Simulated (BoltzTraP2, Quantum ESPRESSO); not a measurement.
**Strain and the band edges of AlP**

Wanted: volume and shear deformation potentials of AlP, with elastic constants from the same runs.

Program: Quantum ESPRESSO 7.5. Level of theory: DFT PBEsol, scalar-relativistic, plane waves, PseudoDojo norm-conserving pseudopotentials. Results are calculated unless marked as measured.

Report form: the programs' logs are mostly left out.

The database entry behind the starting cell differs from later determinations by our own check (0.1 to 0.3 % short, probably kX units), so it need not match the best structure at ambient conditions.

## 1. Set-up

The structure is cubic, space group F-43m (No. 216). Conventional cell: a = 5.451 Å, b = 5.451 Å, c = 5.451 Å, α = 90.00°, β = 90.00°, γ = 90.00°. Al has 4 P at 2.36 Å nearest. P has 4 Al at 2.36 Å nearest. Farther neighbours are not listed.

Structure file:

```cif
data_structure
_symmetry_space_group_name_H-M 'F-43m'
_symmetry_Int_Tables_number 216
_cell_length_a 5.4510
_cell_length_b 5.4510
_cell_length_c 5.4510
_cell_angle_alpha 90.000
_cell_angle_beta 90.000
_cell_angle_gamma 90.000
_cell_volume 161.97
loop_
_atom_site_label
_atom_site_type_symbol
_atom_site_symmetry_multiplicity
_atom_site_Wyckoff_symbol
_atom_site_fract_x
_atom_site_fract_y
_atom_site_fract_z
_atom_site_occupancy
Al1 Al 4 a 0.00000 0.00000 0.00000 1
P1 P 4 c 0.25000 0.25000 0.25000 1
```

## 2. Ground state

The self-consistent density of the unstrained cell, on which its band runs build.

The input, scf.in:

```
&CONTROL
  calculation = 'scf'
  prefix      = 'x'
  outdir      = './tmp'
  pseudo_dir  = './pseudo'
  tprnfor     = .true.
  tstress     = .true.
/
&SYSTEM
  ibrav       = 0
  nat         = 2
  ntyp        = 2
  ecutwfc     = 44.0
  occupations = 'fixed'
  nbnd        = 6
/
&ELECTRONS
  conv_thr         = 1.0d-12
  mixing_beta      = 0.7
  electron_maxstep = 100
/
ATOMIC_SPECIES
 Al     26.9815  Al.upf
 P      30.9738  P.upf
CELL_PARAMETERS angstrom
     0.000000000    2.725500000    2.725500000
     2.725500000    0.000000000    2.725500000
     2.725500000    2.725500000    0.000000000
ATOMIC_POSITIONS crystal
 Al     0.000000000   0.000000000   0.000000000
 P      0.750000000   0.750000000   0.750000000
K_POINTS automatic
 8 8 8 0 0 0
```

Command:

```sh
OMP_NUM_THREADS=1 mpirun -n 8 pw.x -nk 8 -in scf.in > scf.out
```

The job ended after 1.4 s (8 MPI ranks of Arm Neoverse V2, shared host; peak memory 0.08 GiB; 11 s of CPU time).

This step gave:

- free energy: -252.6121 eV
- energy per atom: -126.3061 eV
- volume per atom: 20.25 Å³
- pressure: 0.874 GPa
- gap on the ground-state mesh: 1.426 eV

At this level the gap is 1.43 eV on the k-mesh of the self-consistent run, which can miss the band edges.

## 3. Curvature at the band edges

Central differences along 13 directions give the curvature at each extremum. Two step lengths are used, which the caption names.

The input, bands.in:

```
&CONTROL
  verbosity = 'high'
  calculation = 'bands'
  prefix      = 'x'
  outdir      = './tmp'
  pseudo_dir  = './pseudo'
/
&SYSTEM
  nbnd = 12
  ibrav       = 0
  nat         = 2
  ntyp        = 2
  ecutwfc     = 44.0
  occupations = 'fixed'
/
&ELECTRONS
  diago_full_acc = .true.
  diago_thr_init = 1.0d-9
  conv_thr         = 1.0d-12
  mixing_beta      = 0.7
  electron_maxstep = 100
/
ATOMIC_SPECIES
 Al     26.9815  Al.upf
 P      30.9738  P.upf
CELL_PARAMETERS angstrom
     0.000000000    2.725500000    2.725500000
     2.725500000    0.000000000    2.725500000
     2.725500000    2.725500000    0.000000000
ATOMIC_POSITIONS crystal
 Al     0.000000000   0.000000000   0.000000000
 P      0.750000000   0.750000000   0.750000000
K_POINTS crystal
 106
   0.000000000 -0.500000000 -0.500000000 1
   0.000000000 -0.482648928 -0.482648928 1
   0.017351072 -0.500000000 -0.482648928 1
   0.017351072 -0.482648928 -0.500000000 1
   0.012269061 -0.487730939 -0.475461879 1
  -0.012269061 -0.487730939 -0.500000000 1
   0.012269061 -0.475461879 -0.487730939 1
  -0.012269061 -0.500000000 -0.487730939 1
      [... 98 more points cut here ...]
```

Command:

```sh
OMP_NUM_THREADS=1 mpirun -n 8 pw.x -nk 8 -in bands.in > bands.out
```

Wall time 2.9 s (8 MPI ranks); peak memory 0.08 GiB.

Numbers from this step:

```
gap                             : 1.426 eV
least direct gap at the extrema : 3.215 eV
```

Principal masses from central differences at 0.008 and 0.03 1/Å; none where several bands meet, where no mass tensor could be fitted or where the gap at the point is too small for a parabola; 0.04 and 0.08 1/Å away from Γ, where the plane-wave count jumps with k. Band extrema:

| band | point | k1 | k2 | k3 | valleys in the zone | degeneracy | E - E_VBM (eV) | direct gap there (eV) | m1 (m_e) | m2 (m_e) | m3 (m_e) | DOS mass of one valley (m_e) | conductivity mass (m_e) | non-parabolicity (1/eV) |
| --- | --- | --- | --- | --- | --- | --- | --- | --- | --- | --- | --- | --- | --- | --- |
| conduction | X | 0 | -0.5 | -0.5 | 3 | 1 | 1.426 | 3.562 | 0.244 | 0.244 | 0.752 | 0.356 | 0.315 | - |
| valence | Γ | 0 | 0 | 0 | 1 | 3 | 0 | 3.215 | - | - | - | - | - | - |

The refined gap is 1.426 eV, within a few meV of the value on the ground-state mesh. The valence top is threefold here, which spin–orbit coupling would split.

## 4. Ground state of the strained cell: uniform, +1 %

Uniform scaling of the cell gives the volume potentials and the stiffness against it.

The cell differs from the one that the last finished run ended in (a 3.854 → 3.893 Å, b 3.854 → 3.893 Å, c 3.854 → 3.893 Å).

Changes to scf.in since step 2:

```diff
@@ -17,3 +17,3 @@
 &ELECTRONS
-  conv_thr         = 1.0d-12
+  conv_thr         = 1.0d-10
   mixing_beta      = 0.7
@@ -25,5 +25,5 @@
 CELL_PARAMETERS angstrom
-     0.000000000    2.725500000    2.725500000
-     2.725500000    0.000000000    2.725500000
-     2.725500000    2.725500000    0.000000000
+     0.000000000    2.752755000    2.752755000
+     2.752755000    0.000000000    2.752755000
+     2.752755000    2.752755000    0.000000000
 ATOMIC_POSITIONS crystal
```

Command:

```sh
OMP_NUM_THREADS=1 mpirun -n 8 pw.x -nk 8 -in scf.in > scf.out
```

The job ended after 1.3 s (8 MPI ranks; peak memory 0.28 GiB; 9.3 s of CPU time).

The run ends at a pressure of -1.66 GPa.

## 5. Strained cell: uniform, +1 %

The levels at the band extrema in this cell.

The input, bands.in:

```
&CONTROL
  verbosity = 'high'
  calculation = 'bands'
  prefix      = 'x'
  outdir      = './tmp'
  pseudo_dir  = './pseudo'
/
&SYSTEM
  nbnd = 12
  ibrav       = 0
  nat         = 2
  ntyp        = 2
  ecutwfc     = 44.0
  occupations = 'fixed'
/
&ELECTRONS
  diago_full_acc = .true.
  diago_thr_init = 1.0d-9
  conv_thr         = 1.0d-10
  mixing_beta      = 0.7
  electron_maxstep = 100
/
ATOMIC_SPECIES
 Al     26.9815  Al.upf
 P      30.9738  P.upf
CELL_PARAMETERS angstrom
     0.000000000    2.752755000    2.752755000
     2.752755000    0.000000000    2.752755000
     2.752755000    2.752755000    0.000000000
ATOMIC_POSITIONS crystal
 Al     0.000000000   0.000000000   0.000000000
 P      0.750000000   0.750000000   0.750000000
K_POINTS crystal
 4
   0.000000000  0.500000000  0.500000000 1
   0.500000000  0.000000000  0.500000000 1
   0.500000000  0.500000000  0.000000000 1
   0.000000000  0.000000000  0.000000000 1
```

Command:

```sh
OMP_NUM_THREADS=1 mpirun -n 8 pw.x -nk 8 -in bands.in > bands.out
```

Run time: 0.89 s. Hardware: 8 MPI ranks; peak memory 0.28 GiB; 6.2 s of CPU time.

From the highest filled level of the list; bands 1 to 4 are filled. Levels at the listed points:

| k1 | k2 | k3 | band 2 (eV) | band 3 (eV) | band 4 (eV) | band 5 (eV) | band 6 (eV) | band 7 (eV) |
| --- | --- | --- | --- | --- | --- | --- | --- | --- |
| 0 | 0.5 | 0.5 | -5.257 | -2.075 | -2.075 | 1.483 | 2.374 | 10.75 |
| 0.5 | 0 | 0.5 | -5.257 | -2.075 | -2.075 | 1.483 | 2.374 | 10.75 |
| 0.5 | 0.5 | 0 | -5.257 | -2.075 | -2.075 | 1.483 | 2.374 | 10.75 |
| 0 | 0 | 0 | 0 | 0 | 0 | 2.967 | 4.464 | 4.464 |

## 6. Ground state of the strained cell: uniform, -1 %

The same strain reversed: the difference of the two runs gives the linear term.

The cell differs from the one that the last finished run ended in (a 3.893 → 3.816 Å, b 3.893 → 3.816 Å, c 3.893 → 3.816 Å).

Changes to scf.in since step 4:

```diff
@@ -25,5 +25,5 @@
 CELL_PARAMETERS angstrom
-     0.000000000    2.752755000    2.752755000
-     2.752755000    0.000000000    2.752755000
-     2.752755000    2.752755000    0.000000000
+     0.000000000    2.698245000    2.698245000
+     2.698245000    0.000000000    2.698245000
+     2.698245000    2.698245000    0.000000000
 ATOMIC_POSITIONS crystal
```

Command:

```sh
OMP_NUM_THREADS=1 mpirun -n 8 pw.x -nk 8 -in scf.in > scf.out
```

The job ended after 1.3 s (8 MPI ranks; peak memory 0.28 GiB).

The run ends at a pressure of 3.77 GPa.

## 7. Strained cell: uniform, -1 %

Changes to bands.in since step 5:

```diff
@@ -26,5 +26,5 @@
 CELL_PARAMETERS angstrom
-     0.000000000    2.752755000    2.752755000
-     2.752755000    0.000000000    2.752755000
-     2.752755000    2.752755000    0.000000000
+     0.000000000    2.698245000    2.698245000
+     2.698245000    0.000000000    2.698245000
+     2.698245000    2.698245000    0.000000000
 ATOMIC_POSITIONS crystal
```

Command:

```sh
OMP_NUM_THREADS=1 mpirun -n 8 pw.x -nk 8 -in bands.in > bands.out
```

It took 0.9 s on 8 MPI ranks; peak memory 0.28 GiB; 6.4 s of CPU time.

From the highest filled level of the list; bands 1 to 4 are filled. Levels at the listed points:

| k1 | k2 | k3 | band 2 (eV) | band 3 (eV) | band 4 (eV) | band 5 (eV) | band 6 (eV) | band 7 (eV) |
| --- | --- | --- | --- | --- | --- | --- | --- | --- |
| 0 | 0.5 | 0.5 | -5.464 | -2.2 | -2.2 | 1.365 | 2.353 | 11.26 |
| 0.5 | 0 | 0.5 | -5.464 | -2.2 | -2.2 | 1.365 | 2.353 | 11.26 |
| 0.5 | 0.5 | 0 | -5.464 | -2.2 | -2.2 | 1.365 | 2.353 | 11.26 |
| 0 | 0 | 0 | 0 | 0 | 0 | 3.468 | 4.546 | 4.546 |

## 8. Ground state of the strained cell: along z, +1 %

A stretch along z lowers the symmetry: it can split degenerate edges and shift valleys on the z axis against those on x and y.

The cell differs from the one that the last finished run ended in (a 3.816 → 3.874 Å, b 3.816 → 3.874 Å, c 3.816 → 3.854 Å, γ 60.0 → 59.7°).

Changes to scf.in since step 6:

```diff
@@ -25,5 +25,5 @@
 CELL_PARAMETERS angstrom
-     0.000000000    2.698245000    2.698245000
-     2.698245000    0.000000000    2.698245000
-     2.698245000    2.698245000    0.000000000
+     0.000000000    2.725500000    2.752755000
+     2.725500000    0.000000000    2.752755000
+     2.725500000    2.725500000    0.000000000
 ATOMIC_POSITIONS crystal
```

Command:

```sh
OMP_NUM_THREADS=1 mpirun -n 8 pw.x -nk 8 -in scf.in > scf.out
```

Run time: 1.7 s. Hardware: 8 MPI ranks; peak memory 0.28 GiB.

The run ends at a pressure of -0.01 GPa.

## 9. Strained cell: along z, +1 %

Changes to bands.in since step 7:

```diff
@@ -26,5 +26,5 @@
 CELL_PARAMETERS angstrom
-     0.000000000    2.698245000    2.698245000
-     2.698245000    0.000000000    2.698245000
-     2.698245000    2.698245000    0.000000000
+     0.000000000    2.725500000    2.752755000
+     2.725500000    0.000000000    2.752755000
+     2.725500000    2.725500000    0.000000000
 ATOMIC_POSITIONS crystal
```

Command:

```sh
OMP_NUM_THREADS=1 mpirun -n 8 pw.x -nk 8 -in bands.in > bands.out
```

Wall time 0.91 s (8 MPI ranks); peak memory 0.28 GiB; 6.4 s of CPU time.

From the highest filled level of the list; bands 1 to 4 are filled. Levels at the listed points:

| k1 | k2 | k3 | band 2 (eV) | band 3 (eV) | band 4 (eV) | band 5 (eV) | band 6 (eV) | band 7 (eV) |
| --- | --- | --- | --- | --- | --- | --- | --- | --- |
| 0 | 0.5 | 0.5 | -5.317 | -2.155 | -2.155 | 1.412 | 2.322 | 10.8 |
| 0.5 | 0 | 0.5 | -5.317 | -2.155 | -2.155 | 1.412 | 2.322 | 10.8 |
| 0.5 | 0.5 | 0 | -5.386 | -2.086 | -2.086 | 1.464 | 2.413 | 10.92 |
| 0 | 0 | 0 | -0.0478 | 0 | 0 | 3.115 | 4.472 | 4.472 |

## 10. Ground state of the strained cell: along z, -1 %

The cell differs from the one that the last finished run ended in (a 3.874 → 3.835 Å, b 3.874 → 3.835 Å, α 60.2 → 59.8°, β 60.2 → 59.8°, γ 59.7 → 60.3°).

Changes to scf.in since step 8:

```diff
@@ -25,4 +25,4 @@
 CELL_PARAMETERS angstrom
-     0.000000000    2.725500000    2.752755000
-     2.725500000    0.000000000    2.752755000
+     0.000000000    2.725500000    2.698245000
+     2.725500000    0.000000000    2.698245000
      2.725500000    2.725500000    0.000000000
```

Command:

```sh
OMP_NUM_THREADS=1 mpirun -n 8 pw.x -nk 8 -in scf.in > scf.out
```

The job ended after 1.7 s (8 MPI ranks; peak memory 0.28 GiB; 13 s of CPU time).

The run ends at a pressure of 1.80 GPa.

## 11. Strained cell: along z, -1 %

Changes to bands.in since step 9:

```diff
@@ -26,4 +26,4 @@
 CELL_PARAMETERS angstrom
-     0.000000000    2.725500000    2.752755000
-     2.725500000    0.000000000    2.752755000
+     0.000000000    2.725500000    2.698245000
+     2.725500000    0.000000000    2.698245000
      2.725500000    2.725500000    0.000000000
```

Command:

```sh
OMP_NUM_THREADS=1 mpirun -n 8 pw.x -nk 8 -in bands.in > bands.out
```

It took 0.87 s on 8 MPI ranks; peak memory 0.28 GiB.

From the highest filled level of the list; bands 1 to 4 are filled. Levels at the listed points:

| k1 | k2 | k3 | band 2 (eV) | band 3 (eV) | band 4 (eV) | band 5 (eV) | band 6 (eV) | band 7 (eV) |
| --- | --- | --- | --- | --- | --- | --- | --- | --- |
| 0 | 0.5 | 0.5 | -5.448 | -2.166 | -2.165 | 1.392 | 2.361 | 10.97 |
| 0.5 | 0 | 0.5 | -5.448 | -2.166 | -2.165 | 1.392 | 2.361 | 10.97 |
| 0.5 | 0.5 | 0 | -5.378 | -2.237 | -2.237 | 1.339 | 2.269 | 11.04 |
| 0 | 0 | 0 | -0.0471 | -0.0471 | 0 | 3.267 | 4.48 | 4.492 |

## 12. Ground state of the strained cell: shear along [111], +1 %

A shear along [111] gives the trigonal potential and C44. The ions follow it, since the sublattices can shift against each other.

The cell differs from the one that the last finished run ended in (a 3.835 → 3.893 Å, b 3.835 → 3.893 Å, c 3.854 → 3.893 Å, α 59.8 → 58.7°, β 59.8 → 58.7°, γ 60.3 → 58.7°).

The input, relax.in:

```
&CONTROL
  calculation   = 'relax'
  prefix        = 'x'
  outdir        = './tmp'
  pseudo_dir    = './pseudo'
  tprnfor       = .true.
  tstress       = .true.
  forc_conv_thr = 2.0d-05
  etot_conv_thr = 1.0d-07
  nstep         = 40
/
&SYSTEM
  ibrav       = 0
  nat         = 2
  ntyp        = 2
  ecutwfc     = 44.0
  occupations = 'fixed'
  nbnd        = 6
/
&ELECTRONS
  conv_thr         = 1.0d-10
  mixing_beta      = 0.7
  electron_maxstep = 100
/
&IONS
/
ATOMIC_SPECIES
 Al     26.9815  Al.upf
 P      30.9738  P.upf
CELL_PARAMETERS angstrom
     0.054510000    2.752755000    2.752755000
     2.752755000    0.054510000    2.752755000
     2.752755000    2.752755000    0.054510000
ATOMIC_POSITIONS crystal
 Al     0.000000000   0.000000000   0.000000000
 P      0.750000000   0.750000000   0.750000000
K_POINTS automatic
 8 8 8 0 0 0
```

Command:

```sh
OMP_NUM_THREADS=1 mpirun -n 8 pw.x -nk 8 -in relax.in > relax.out
```

Wall time 4.3 s (8 MPI ranks); peak memory 0.28 GiB; 34 s of CPU time.

## 13. Strained cell: shear along [111], +1 %

The input, bands.in:

```
&CONTROL
  verbosity = 'high'
  calculation   = 'bands'
  prefix        = 'x'
  outdir        = './tmp'
  pseudo_dir    = './pseudo'
/
&SYSTEM
  nbnd = 12
  ibrav       = 0
  nat         = 2
  ntyp        = 2
  ecutwfc     = 44.0
  occupations = 'fixed'
/
&ELECTRONS
  diago_full_acc = .true.
  diago_thr_init = 1.0d-9
  conv_thr         = 1.0d-10
  mixing_beta      = 0.7
  electron_maxstep = 100
/
ATOMIC_SPECIES
 Al     26.9815  Al.upf
 P      30.9738  P.upf
CELL_PARAMETERS angstrom
     0.054510000    2.752755000    2.752755000
     2.752755000    0.054510000    2.752755000
     2.752755000    2.752755000    0.054510000
ATOMIC_POSITIONS crystal
 Al    -0.001509708  -0.001509708  -0.001509708
 P      0.751509708   0.751509708   0.751509708
K_POINTS crystal
 4
   0.000000000  0.500000000  0.500000000 1
   0.500000000  0.000000000  0.500000000 1
   0.500000000  0.500000000  0.000000000 1
   0.000000000  0.000000000  0.000000000 1
```

Command:

```sh
OMP_NUM_THREADS=1 mpirun -n 8 pw.x -nk 8 -in bands.in > bands.out
```

Elapsed: 0.89 s, on 8 MPI ranks; peak memory 0.28 GiB; 6.4 s of CPU time.

From the highest filled level of the list; bands 1 to 4 are filled. Levels at the listed points:

| k1 | k2 | k3 | band 2 (eV) | band 3 (eV) | band 4 (eV) | band 5 (eV) | band 6 (eV) | band 7 (eV) |
| --- | --- | --- | --- | --- | --- | --- | --- | --- |
| 0 | 0.5 | 0.5 | -5.45 | -2.348 | -2.103 | 1.31 | 2.297 | 10.85 |
| 0.5 | 0 | 0.5 | -5.45 | -2.348 | -2.103 | 1.31 | 2.297 | 10.85 |
| 0.5 | 0.5 | 0 | -5.45 | -2.348 | -2.103 | 1.31 | 2.297 | 10.85 |
| 0 | 0 | 0 | -0.269 | 0 | 0 | 3.037 | 4.258 | 4.542 |

(Part 1 of 2 ends here.)

[Launcher and loader lines and one remark on files are left out of these logs.]

[Logs are printed without paths, hosts, clocks, repeated set-up lines and the standing remarks that a program may print on its own settings, such as how far it seeks lower states.]

[Hosts, paths, dates, database ids (printed as entryN), source tags and the programs' standing remarks are cut or masked in the printed files.]
